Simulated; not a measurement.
## TiSe2: convergence and level of theory in optics

Settings are changed, step by step, from a base run on TiSe2.

Calculated with an electronic-structure code; DFT, PBE, plane-wave PAW, default files, scalar-relativistic, independent-particle optical response without local fields.

## Step 1: The structure

The cell holds 3 atoms: 2 Se and 1 Ti. Cell: a = 3.536 Å, b = 3.536 Å, c = 29.929 Å, α = 90.0°, β = 90.0°, γ = 120.0°. It derives from TiSe2. One layer cut from layered TiSe2. Vacuum lies along c. The height across the vacuum is the one that the program set for its solve, not the one typed.

## Step 2: Relaxation

The structure was built or cut out here, so it is relaxed before any spectrum is computed.

This step: DFT, PBE, plane-wave PAW, default files, scalar-relativistic, relaxation.

input.yaml reads:

```yaml
crystal:
  lattice:
    - [3.536, 0.0, 0.0]
    - [-1.768, 3.06226583, 0.0]
    - [0.0, 0.0, 19.0644416]
  atoms:
    - { symbol: Se, position: [0.0, 0.0, 0.58037061] }
    - { symbol: Se, position: [0.66666667, 0.33333333, 0.41962939] }
    - { symbol: Ti, position: [0.33333333, 0.66666667, 0.5] }
  periodic: [true, true, false]
kpoints:
  mp_grid: { grid: [9, 9, 1] }
scf:
  occupations: { method: fermi_dirac, width: 0.05 }
hamiltonian:
  xc: pbe
  pseudopotentials: { kind: paw }
output:
  forces: true
  stress: true
relax:
  f_tol: 0.02
  max_steps: 50
  cell: {}
```

The run is started by

```console
$ dft run input.yaml --threads 4 --pin off --max-ram 8192MiB --backend cpu --events-out ev --progress --plain --runs-dir out
```

Numbers of over 12 decimals in the logs are rounded to 6 here.

The program printed:

```text
[...]
F+E_penalty+E_count = -13441.19417471 eV   max|allowed force component| = 1.914e-3 eV/Å   (the final SCF, on the basis selected at the relaxed cell)
  cell:  # Å, volume = 324.6506 Å³
    - [3.539139, 0.0, 0]
    - [-1.769569, 3.064984, 0]
    - [0, 0, 29.928883]
  atoms:
    - { symbol: Se, position: [0, 0, 0.370225] }
    - { symbol: Se, position: [0.666667, 0.333333, 0.266766] }
    - { symbol: Ti, position: [0.333333, 0.666667, 0.318496] }
[key lines of the parts left out:]
SCF converged after 7 iterations
Free energy (F): -13441.194175 eV
Fermi energy:    -5.377445 eV
P = ½ c Tr σ = 0.0406 N/m
```

The job ended after 8.3 s (4 threads of AMD EPYC 9R45, shared host; peak memory 0.72 GiB).

With the open boundary the program solves in a cell lengthened to 29.9 Å along the normal; volumes below are of that cell.

Step by step:

```csv
step,energy less that of the first step (eV),largest force component (eV/Å),volume (Å³)
1,0.0000,0.1820,324.08
2,-0.0010,0.1433,323.72
3,-0.0032,0.0020,324.65
4*,-0.0032,0.0019,324.65
```

Relaxation steps marked * repeat the geometry before them on a plane-wave basis chosen anew for their cell, so energy and pressure can jump there.

The run keeps the 12 symmetry operations that it works with, so distortions that break them were not tested.

```csv
cell as run,before,after,change
a (Å),3.536,3.539,+0.1 %
b (Å),3.536,3.539,+0.1 %
```

The atoms that moved most (Å, along periodic axes as changes of fractional coordinates times the final cell, across vacuum about the mean position):

```csv
atom,dx,dy,dz,length
Se2,0.000,0.000,-0.016,0.016
Se1,0.000,0.000,0.016,0.016
```

Final coordinates:

```xyz
3
Lattice="3.5391 0.0000 0.0000 -1.7696 3.0650 0.0000 0.0000 0.0000 29.9289" Properties=species:S:1:pos:R:3
Se    0.0000    0.0000   11.0804
Se    1.7696    1.0217    7.9840
Ti    0.0000    2.0433    9.5322
```

The relaxation ends with a largest force component of 0.0019 eV/Å.

## Step 3: Spectrum

The spectrum is a sum over vertical transitions between filled and empty bands at the fixed density, so many empty bands are needed.

This step: DFT, PBE, plane-wave PAW, default files, scalar-relativistic, independent-particle optical response without local fields.

input.yaml reads:

```yaml
crystal:
  lattice:
    - [3.5391385482, 0.0, 0.0]
    - [-1.7695692741, 3.0649838902, 0.0]
    - [0.0, 0.0, 18.1]
  atoms:
    - { symbol: Se, position: [0.0, 0.0, 0.5855362631] }
    - { symbol: Se, position: [0.6666666667, 0.3333333333, 0.4144637369] }
    - { symbol: Ti, position: [0.3333333333, 0.6666666667, 0.5] }
kpoints:
  mp_grid: { grid: [11, 11, 1] }
scf:
  occupations: { method: fermi_dirac, width: 0.1 }
hamiltonian:
  xc: pbe
  pseudopotentials: { kind: paw }
output:
  optics:
    e_range: [0, 15]
    de: 0.05
    sigma: 0.1
    drude_damping: 0.03
    nscf_kmesh: { grid: [21, 21, 1] }
    bands: { spectra_wanted_up_to: 15 }
```

The program printed:

```text
[...]
Crystal: 3 atoms, lattice volume = 196.338 Å³
Basis set: ecut = 420 eV, 3775 PW (Γ)
Bands: 27, of which v1, the nominal top of the filled ones, is band 22 counted from 1 (21 counted from 0)
[...]
k-points: 16 of 121
[...]
SCF 1 converged in 9 iterations: F = -13441.202734 eV  dr2 = 1.98e-12
[...]
SCF converged after 9 iterations
Free energy (F): -13441.202734 eV
[...]
Fermi energy:    -0.439785 eV
[...]
(head of the table of spectra)
# intraband_term = drude
# n_periodic_directions = 2
# eps1_interband_at_0(xx yy zz xy xz yz) = 21.772895 21.772895 3.822793 0.000000 -0.000000 0.000000
# eps1_interband_at_0_completed(xx yy zz) = 21.788145 21.788145 3.837708
# k_sum = mesh_cells
# eps2_relative_error = 0.0034
# drude_weight_relative_error = 0.0109
# eps1_interband_at_0_relative_error = 0.0044
# f_sum_interband_n_eff(xx yy zz) = 19.284777 19.284777 19.699066
# f_sum_interband_n_eff_momentum_only(xx yy zz) = 16.964766 16.964766 17.363010
# fermi_ev = -0.423424
# fermi_mp_grid = 21 21 1
# fermi_mp_shift = 0 0 0
# occupation_method = fermi_dirac
# smearing_width_ev = 1e-1
# drude_damping_ev = 3e-2
# drude_plasma_energy_squared_ev2(xx yy zz xy xz yz) = 2.751892 2.751892 0.000000 0.000000 0.000000 0.000000
# drude_plasma_energy_ev(xx yy zz) = 1.658883 1.658883 0.000000
# f_sum_intraband_n_eff(xx yy zz) = 0.391851 0.391851 0.000000
# f_sum_n_eff(xx yy zz) = 19.676628 19.676628 19.699066 of n_electrons = 44.000000
```

The job ended after 28 s (4 threads; peak memory 1.7 GiB; 97 s of CPU time).

Numbers from this step:

* strongest absorbance peak: 1.172 eV
* peak absorbance: 18.46 %
* bands summed: 73
* spectra valid up to: 21.87 eV
* program's estimate of the k-sum error in Im epsilon: 0.34 %
* electrons in the f-sum: 19.68

The absorbance of the free sheet, E ∥ x or y has structure finer than the step of the table below, so its rows give means over 0.25 eV, whole bins alone (the curve runs from 0.3 to 15 eV). Peaks (eV: height): 1.150: 18.2, 3.600: 17.6, 4.700: 13.3, 5.300: 10.1, 7.450: 8.49, 9.500: 15.8, 11.850: 10.8.

The absorbance of the free sheet, E ∥ x or y by photon energy; means over each step:

```csv
photon energy (eV),"absorbance of the free sheet, E ∥ x or y (%)"
0.50,1.75
0.75,3.70
1.00,9.71
1.25,14.7
1.50,6.32
1.75,3.76
2.00,2.98
2.25,3.49
2.50,6.12
2.75,5.67
3.00,5.51
3.25,8.82
3.50,15.3
3.75,14.8
4.00,11.4
4.25,11.7
4.50,12.0
4.75,12.1
5.00,8.69
5.25,9.11
5.50,6.64
5.75,4.72
6.00,3.89
6.25,4.29
6.50,2.43
6.75,2.90
7.00,4.12
7.25,6.60
7.50,8.07
7.75,6.46
8.00,8.98
8.25,9.55
8.50,9.54
8.75,11.1
9.00,12.3
9.25,12.4
9.50,15.2
9.75,13.4
10.00,12.7
10.25,13.0
10.50,10.7
10.75,9.83
11.00,9.84
11.25,9.51
11.50,8.02
11.75,9.36
12.00,10.3
12.25,8.42
12.50,6.61
12.75,6.33
13.00,6.71
13.25,6.60
13.50,7.10
13.75,7.45
14.00,6.03
14.25,4.89
14.50,5.62
14.75,5.02
```

## Step 4: Functional LDA

The cell stays as it is, so only the potential changes with the functional.

This step: DFT, LDA, plane-wave PAW, default files, scalar-relativistic, independent-particle optical response without local fields.

input.yaml, as its differences from that of step 3:

```diff
@@ -14,3 +14,3 @@
 hamiltonian:
-  xc: pbe
+  xc: lda
   pseudopotentials: { kind: paw }
```

The program printed:

```text
[...]
Crystal: 3 atoms, lattice volume = 196.338 Å³
Basis set: ecut = 420 eV, 3775 PW (Γ)
Bands: 27, of which v1, the nominal top of the filled ones, is band 22 counted from 1 (21 counted from 0)
[...]
k-points: 16 of 121
[...]
SCF 1 converged in 9 iterations: F = -13220.029203 eV  dr2 = 3.58e-12
[...]
SCF converged after 9 iterations
Free energy (F): -13220.029203 eV
[...]
Fermi energy:    -0.735143 eV
[...]
(head of the table of spectra)
# intraband_term = drude
# n_periodic_directions = 2
[...]
# eps1_interband_at_0_completed(xx yy zz) = 22.327889 22.327889 3.904608
# k_sum = mesh_cells
# eps2_relative_error = 0.0035
# drude_weight_relative_error = 0.0097
# eps1_interband_at_0_relative_error = 0.0042
# f_sum_interband_n_eff(xx yy zz) = 19.199953 19.199953 19.644269
# f_sum_interband_n_eff_momentum_only(xx yy zz) = 16.937299 16.937299 17.365082
# fermi_ev = -0.719013
# fermi_mp_grid = 21 21 1
# fermi_mp_shift = 0 0 0
# occupation_method = fermi_dirac
# smearing_width_ev = 1e-1
# drude_damping_ev = 3e-2
[...]
# drude_plasma_energy_ev(xx yy zz) = 1.709431 1.709431 0.000000
# f_sum_intraband_n_eff(xx yy zz) = 0.416095 0.416095 0.000000
# f_sum_n_eff(xx yy zz) = 19.616049 19.616049 19.644269 of n_electrons = 44.000000
```

Run time: 29 s. Hardware: 4 threads; peak memory 1.7 GiB.

Numbers from this step:

| Property | Result |
| --- | --- |
| strongest absorbance peak | 1.116 eV |
| peak absorbance | 18.47 % |
| bands summed | 72 |
| spectra valid up to | 21.82 eV |
| program's estimate of the k-sum error in Im epsilon | 0.35 % |
| electrons in the f-sum | 19.62 |

The absorbance of the free sheet has structure finer than the step of the table below, so its rows give means over 0.5 eV, whole bins alone (the curve runs from 0.3 to 15 eV). Peaks (eV: height): base run 1.15: 18.2, 3.60: 17.6, 4.70: 13.3, 5.30: 10.1, 7.45: 8.49, 9.50: 15.8, 11.85: 10.8; functional LDA 1.10: 18.3, 3.55: 16.4, 5.25: 10.4, 7.40: 9.10, 9.45: 15.7, 11.85: 10.4.

The runs together. Table of absorbance of the free sheet by photon energy; means over each step:

```csv
photon energy (eV),base run (%),functional LDA (%)
1.0,10.3,11.5
1.5,7.20,6.05
2.0,3.12,3.20
2.5,5.50,6.02
3.0,6.16,6.48
3.5,14.0,14.1
4.0,12.0,11.9
4.5,12.2,12.1
5.0,9.30,9.33
5.5,6.99,6.87
6.0,4.22,4.23
6.5,2.86,3.17
7.0,4.24,4.50
7.5,7.57,8.09
8.0,8.50,8.99
8.5,9.81,9.92
9.0,12.1,11.9
9.5,14.2,14.2
10.0,13.0,12.3
10.5,10.9,10.6
11.0,9.82,9.48
11.5,8.42,8.26
12.0,10.1,9.55
12.5,6.81,6.58
13.0,6.62,6.43
13.5,6.95,6.98
14.0,6.09,6.10
14.5,5.44,5.24
```

The strongest peak goes from 1.17 to 1.12 eV, at about the same cost.

## Step 5: Sum at the mesh points, 20×20×1

Without k·p interpolation the sum runs over the mesh points alone, as most programs do it; it is cheaper and noisier.

This step: DFT, PBE, plane-wave PAW, default files, scalar-relativistic, independent-particle optical response without local fields.

input.yaml, as its differences from that of step 4:

```diff
@@ -14,3 +14,3 @@
 hamiltonian:
-  xc: lda
+  xc: pbe
   pseudopotentials: { kind: paw }
@@ -22,3 +22,4 @@
     drude_damping: 0.03
-    nscf_kmesh: { grid: [21, 21, 1] }
+    nscf_kmesh: { grid: [20, 20, 1] }
+    kdotp_interpolation: "off"
     bands: { spectra_wanted_up_to: 15 }
```

The program printed:

```text
[...]
Crystal: 3 atoms, lattice volume = 196.338 Å³
Basis set: ecut = 420 eV, 3775 PW (Γ)
Bands: 27, of which v1, the nominal top of the filled ones, is band 22 counted from 1 (21 counted from 0)
[...]
k-points: 16 of 121
[...]
SCF 1 converged in 9 iterations: F = -13441.202734 eV  dr2 = 1.98e-12
[...]
SCF converged after 9 iterations
Free energy (F): -13441.202734 eV
[...]
Fermi energy:    -0.439785 eV
[...]
(head of the table of spectra)
# intraband_term = drude
# n_periodic_directions = 2
[...]
# eps1_interband_at_0_completed(xx yy zz) = 22.285124 22.285124 3.837013
# k_sum = mesh_points (output.optics.kdotp_interpolation: off)
# f_sum_interband_n_eff(xx yy zz) = 19.252044 19.252044 19.681136
# f_sum_interband_n_eff_momentum_only(xx yy zz) = 16.962350 16.962350 17.362659
# fermi_ev = -0.422287
# fermi_mp_grid = 20 20 1
# fermi_mp_shift = 0 0 0
# occupation_method = fermi_dirac
# smearing_width_ev = 1e-1
# intraband_participation_number = 29.172744 of 400 mesh points
# intraband_mesh_spread = 1.008432
# drude_damping_ev = 3e-2
[...]
# drude_plasma_energy_ev(xx yy zz) = 1.676067 1.676067 0.000000
# intraband_mesh_error_estimate(xx yy zz lowest highest) = +0.043111 +0.043111 none +0.043111 +0.043111
# f_sum_intraband_n_eff(xx yy zz) = 0.400012 0.400012 0.000000
# f_sum_n_eff(xx yy zz) = 19.652056 19.652056 19.681136 of n_electrons = 44.000000
```

Wall time 13 s (4 threads); peak memory 1 GiB; 37 s of CPU time.

Read-outs, printed or worked out from the files:

```
bands summed           : 73
spectra valid up to    : 22.40 eV
electrons in the f-sum : 19.65
```

The sum runs over mesh points 0.10 Å⁻¹ apart with no interpolation, so peaks are partly noise of the mesh, and the Drude plasma energy, a sum over the Fermi surface, isn't converged.

The absorbance of the free sheet has structure finer than the step of the table below, so its rows give means over 0.5 eV, whole bins alone (the curve runs from 0.3 to 15 eV). Peaks (eV: height): base run 1.15: 18.2, 3.60: 17.6, 4.70: 13.3, 5.30: 10.1, 7.45: 8.49, 9.50: 15.8, 11.85: 10.8; sum at the mesh points, 20×20×1 1.10: 16.5, 1.40: 13.8, 3.60: 17.9, 4.60: 13.7, 8.80: 13.9, 9.60: 16.3, 10.00: 14.4.

The runs together. Absorbance of the free sheet against photon energy; means over each step:

```csv
photon energy (eV),base run (%),"sum at the mesh points, 20×20×1 (%)"
1.0,10.3,9.87
1.5,7.20,7.65
2.0,3.12,3.17
2.5,5.50,5.46
3.0,6.16,6.13
3.5,14.0,13.9
4.0,12.0,12.0
4.5,12.2,12.2
5.0,9.30,9.21
5.5,6.99,7.07
6.0,4.22,4.16
6.5,2.86,2.88
7.0,4.24,4.28
7.5,7.57,7.46
8.0,8.50,8.37
8.5,9.81,9.72
9.0,12.1,12.4
9.5,14.2,14.2
10.0,13.0,12.8
10.5,10.9,10.8
11.0,9.82,10.0
11.5,8.42,8.17
12.0,10.1,10.5
12.5,6.81,6.35
13.0,6.62,6.79
13.5,6.95,7.02
14.0,6.09,6.03
14.5,5.44,5.50
```

## Step 6: Another setting tried

In this try the input is made faulty on purpose, to show what that does.

input.yaml, as its differences from that of step 5:

```diff
@@ -13,2 +13,3 @@
   occupations: { method: fermi_dirac, width: 0.1 }
+  max_iter: 60
 hamiltonian:
@@ -22,4 +23,4 @@
     drude_damping: 0.03
-    nscf_kmesh: { grid: [20, 20, 1] }
+    nscf_kmesh: { grid: [1, 1, 1] }
+    bands: { spectra_wanted_up_to: 15 }
     kdotp_interpolation: "off"
-    bands: { spectra_wanted_up_to: 15 }
```

The program printed:

```text
[...]
Crystal: 3 atoms, lattice volume = 196.338 Å³
Basis set: ecut = 420 eV, 3775 PW (Γ)
Bands: 27, of which v1, the nominal top of the filled ones, is band 22 counted from 1 (21 counted from 0)
Symmetry: 12 space group operations
[...]
k-points: 16 of 121
[...]
SCF iter   1: F=—  HF=-13441.201710 eV  |F-HF|=—  |Δ(HF+E_count)|=         —  Δρ=1.14e-3  dr2=3.73e-3  ethr=1.77e-3  ⟨swp⟩=7.2  Hψ=1948  notcnv=0
[...]
SCF iter   9: F=-13441.202734 eV  HF=-13441.202734 eV  |F-HF|=2.36e-11  |Δ(HF+E_count)|=  3.29e-10  Δρ=4.12e-8  dr2=1.98e-12  ethr=1.00e-12  ⟨swp⟩=4.3  Hψ=1202  notcnv=0
SCF 1 converged in 9 iterations: F = -13441.202734 eV  dr2 = 1.98e-12
[...]
NSCF: frozen V_eff on 1 k-points
WARN: output.optics: on 9 of the rows wanted, those up to 15.000 eV, the interband eps1 + i eps2 is not bounded in the bands left out, and is left empty along some axis. In full: what the bands over the 73 summed would add to the interband eps1 and eps2 is held between a lower and an upper bound (12 Lanczos steps). eps1_interband and eps2_interband are given on every row as the summed bands alone make them. Along an axis, on a row where the two bounds hold the interband eps1 + i eps2 to 0.5 % of its modulus, its cells (eps1_interband_completed, eps2_interband_completed) are given (a cell that is left empty reads nan in the table and null in the record). [rest of the remark cut]
SCF converged after 9 iterations
Free energy (F): -13441.202734 eV
[...]
Internal energy: -13441.176831 eV  (E = F + TS)
E sigma→0 (E₀):  -13441.189782 eV
Entropy (-TS):   -0.025902 eV (-8.634 meV/atom)
Fermi energy:    -0.439785 eV
[...]
--- Band table (eV; the first three rows and the last of 16) ---
  k-point 0: bands = [... 18 lower, -2.5614, -1.7849, 0.0767, 0.0767, 0.0834, 0.0834, 0.4358, 3.0943, ... 1 higher]
  k-point 1: bands = [... 18 lower, -2.5383, -1.5117, -0.8760, -0.4942, 0.2040, 0.6070, 0.7483, 2.6570, ... 1 higher]
  k-point 2: bands = [... 18 lower, -2.4954, -2.1738, -1.2996, -0.9930, 0.0693, 0.9520, 1.0167, 2.1491, ... 1 higher]
  k-point 15: bands = [... 18 lower, -3.8949, -3.0293, -2.6531, -2.5762, 0.6751, 1.0587, 1.0772, 2.3300, ... 1 higher]
```

It took 4 s on 4 threads; peak memory 0.56 GiB; 6.2 s of CPU time.

The run finished. A setting was moved off its sound value on purpose, so it serves as a test and not as the result.

The fault put into the input: one k-point with the interpolation off (output.optics.kdotp_interpolation = "off" and output.optics.nscf_kmesh.grid = [1, 1, 1]).

The base run's input doesn't have this fault.

[end of part 1 of 2]

[Logs are printed without paths, hosts, clocks, repeated set-up lines and the standing remarks that a program may print on its own settings, such as how far it seeks lower states.]

[Hosts, paths, dates, database ids (printed as entryN), source tags and the programs' standing remarks are cut or masked in the printed files.]
